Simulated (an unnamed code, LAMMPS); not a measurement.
# Al in place of Hf at several sites of amorphous 88HfO2-12Y2O3 (mol %) (81 atoms): runs compared

Aim: make Al in place of Hf at several sites of amorphous 88HfO2-12Y2O3 (mol %) (81 atoms), relax each, and compare their energies.

Computed with the unnamed code: Kohn-Sham DFT, PBE, PAW (set soft_2), plane waves.

### Step 1. The cell as built

The cell holds 81 atoms: 22 Hf, 6 Y and 53 O. Cell: a = 10.474 Å, b = 10.474 Å, c = 10.474 Å, α = 90.0°, β = 90.0°, γ = 90.0°. 81 atoms (22 Zr, 6 Er, 53 O) placed at random at 5.58 g/cm³, melted at 5000 K for 10 ps at fixed volume with the Morse and Coulomb pair potential with partial charges (Pedone, Malavasi, Menziani, Cormack and Segre, J. Phys. Chem. B 110, 11780 (2006)). Quenched from 5000 K to 300 K at 50 K/ps and fixed volume, held 5 ps, then minimised at fixed cell. Then Zr was replaced by Hf, Er was replaced by Y (the potential has no terms for the new elements, so the cell is a start for a DFT relaxation).

Limits known from the start: The quench rate of 50 K/ps is many orders above laboratory rates, so the cell is likely richer in defects and strain than a real sample. The starting topology of bonds comes from the classical model, and needn't be the one that DFT or experiment would give. Sampling is at Γ alone, for a cell whose shortest periodic width is 10 Å. The levels lack spin–orbit coupling, which is large for the heavy elements here.

### Step 2. The reference run

The reference is a single point at the end of the relaxation.

Every defect cell starts from the geometry of this run and is relaxed in the fixed cell.

Its input, with most atom lines left out:

```yaml
crystal:
  lattice:
    - [10.4744, 0.0, 0.0]
    - [0.0, 10.4744, 0.0]
    - [0.0, 0.0, 10.4744]
  atoms:
    - { symbol: Hf, position: [0.2431, 0.80253, 0.58913] }
    - { symbol: Hf, position: [0.60195, 0.31605, 0.42076] }
    - { symbol: Hf, position: [0.72953, 0.56653, 0.26642] }
    - { symbol: Hf, position: [0.29534, 0.51761, 0.48342] }
    - { symbol: Hf, position: [0.00225, 0.35647, 0.32725] }
    - { symbol: Hf, position: [0.17351, 0.96791, 0.25548] }
    - { symbol: Hf, position: [0.30165, 0.19284, 0.42012] }
    [... atom lines 8 to 81 left out ...]
kpoints:
  mp_grid: { grid: [1, 1, 1] }
hamiltonian:
  xc: pbe
scf:
  occupations: { method: fermi_dirac, width: 0.025 }
output:
  forces: true
  stress: true
  populations: true
  dos:
    method: { smearing: { sigma: 0.08 } }
    de: 0.1
    projected: { site_lists: { Hf: [Hf], O: [O], "Y": ["Y"] } }
  eigenvalues: true
  write_density: true
  write_potential: true
  volumetric_format: npy
```

| Quantity | Value |
| --- | --- |
| free energy per atom | -4928.0679 eV/atom |
| r.m.s. force component | 0.00645 eV/Å |
| pressure | -6.148 GPa |

Filled and empty levels are parted by 3.93 eV (at Γ alone); a semilocal functional tends to put such gaps too low. In a disordered cell it changes from sample to sample, and tail or defect levels can set it.

### Step 3. The runs

Each row is one run, on 4 threads of Arm Neoverse V2, shared host. The free energy is the program's total, comparable only between runs with the same functional, potentials and atoms.

```
                                 run  atoms                outcome  ionic steps, all passes  free energy (eV)     time  host memory (GiB)
           Single point at the start     81              converged                        -       -399171.052     26 s                1.9
                          Relaxation     81              converged                       15       -399173.501  4.7 min                1.9
Single point at the relaxed geometry     81              converged                        -       -399173.501     39 s                2.0
       Al on a site of Hf, site Hf21     81              converged                       15       -383985.726   18 min                3.3
        Al on a site of Hf, site Hf5     81              converged                       12       -383984.896   14 min                3.3
       Al on a site of Hf, site Hf18     81  cut at the time limit                       19       -383985.347   18 min                3.4
        Al on a site of Hf, site Hf4     81              converged                       10       -383985.437   10 min                3.3
        Al on a site of Hf, site Hf1     81  cut at the time limit                       16       -383985.526   14 min                3.3
       Al on a site of Hf, site Hf22     81  cut at the time limit                        8       -383985.757  8.6 min                3.3
```

A closer look about site Hf22, the cheapest one, where its relaxation stopped: 10 atoms, nearest first, numbered in the order of the input, with positions taken from that point.

```csv
atom,x,y,z,distance (Å),bonds
Al22,0.07,-0.01,-0.05,0.09,5
O68,-1.77,0.12,-0.09,1.77,3
O41,0.68,-1.25,1.25,1.89,4
O33,-0.20,-1.38,-1.31,1.91,3
O35,1.47,0.94,-0.88,1.95,3
O63,0.27,1.44,1.41,2.03,4
Hf9,-2.19,-1.40,-1.96,3.25,7
O45,2.88,-0.22,1.74,3.37,4
Y26,2.52,2.17,0.72,3.40,7
Y27,1.08,0.29,3.25,3.43,8
```

The column of bonds counts only the pairs O-Hf within 2.82 Å, O-Y within 3.00 Å, O-Al within 2.48 Å; other neighbours, such as metal atoms beside each other in a compound, aren't counted, and periodic images can show an atom twice.

### Step 4. The sites compared

All these cells hold the same atoms, so their energies can be compared with no chemical potential.

```csv
site,neighbours,mean distance (Å),atoms within 6 Å,energy over the best site (eV),before relaxation (eV),gain on relaxing (eV),moment (μB)
Hf22 *,O5,2.06,63,0.00,0.00,0.99,-
Hf21,O4,2.01,64,0.03,0.31,1.27,1.0
Hf1 *,O6,2.16,62,0.23,0.63,1.39,-
Hf4,O6,2.11,63,0.32,0.10,0.77,1.0
Hf18 *,O6,2.14,61,0.41,0.43,1.01,-
Hf5,O7,2.25,65,0.86,0.93,1.06,1.0
```

* The relaxation didn't finish, so this cell's energy would fall further, and differences against it can move either way. Neighbours are those of the relaxed host within 2.82 Å (O-Hf); other pairs aren't counted.

### Step 5. Findings

The cheapest site is Hf22 (5 neighbours, O5, relaxation unfinished); the dearest, Hf5 (7 neighbours, O7), costs 0.86 eV more. By coordination the energies over the best site are 0.03 eV with 4 neighbours, 0.00 eV with 5 neighbours, 0.23 to 0.41 eV with 6 neighbours and 0.86 eV with 7 neighbours. Relaxation gains 0.77 to 1.4 eV and leaves the best site the same.

Caveats: Defects are neutral and interact with their images. The reference ran with fermi-dirac smearing of 0.025 eV, but 6 of the 6 defect cells with fermi-dirac smearing of 0.025 eV, spin polarised. In a disordered cell the relaxation can also rearrange atoms far from the site. In the spin-polarised runs the search for a state of lower energy was switched off. Only 6 of the 22 Hf sites were tried; unless symmetry makes the others alike to these, a cheaper one may exist. A local or semilocal functional tends to spread out the unpaired spin of such defects. The stress is far from hydrostatic: its diagonal is -5.8, -8.0, -4.6 GPa, compression counted positive. The pressure of -6.1 GPa shows the cell to be stretched for this functional.

The DFT runs together took 88 min of wall time.

[Logs are printed without paths, hosts, clocks, repeated set-up lines and the standing remarks that a program may print on its own settings, such as how far it seeks lower states.]

[Hosts, paths, dates, database ids (printed as entryN), source tags and the programs' standing remarks are cut or masked in the printed files.]
